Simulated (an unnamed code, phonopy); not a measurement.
# Calculated records

```xyz
2
Lattice="0.000 2.398 2.398 2.398 0.000 2.398 2.398 2.398 0.000" Properties=species:S:1:pos:R:3 pbc="T T T" subject="Grüneisen parameters and expansion of BeS (F-43m)" method="DFT LDA, scalar-relativistic, plane waves, PAW" program="unnamed code and phonopy 4.10.0" settings_of_one_run="cutoff 420 eV, 8×8×8 k-mesh, fixed occupations, 4×4×4 q-mesh" cost="14 runs, 1.8 min in all on 4 threads of Arm Neoverse V2, shared host (the runs of this entry)" notes="The database entry behind the starting cell differs from later determinations by our own check (0.1 to 0.3 % short, probably kX units). The program’s warnings: phonon interpolation lacks quadrupole term." volume_expansion_coefficient_at_300_k="17.74 1e-6/K" isothermal_bulk_modulus_at_300_k="98.21 GPa" c_p_at_300_k="17.99 J/mol-atom/K" grueneisen_parameter_at_300_k="0.818" mean_mode_grueneisen_parameter_at_300_k="0.797"
Be    0.000    0.000    0.000
S     1.199    1.199    1.199
```

[Logs are printed without paths, hosts, clocks, repeated set-up lines and the standing remarks that a program may print on its own settings, such as how far it seeks lower states.]

[Hosts, paths, dates, database ids (printed as entryN), source tags and the programs' standing remarks are cut or masked in the printed files.]

[A step with changed settings may run another functional than the one named; its input shows which.]
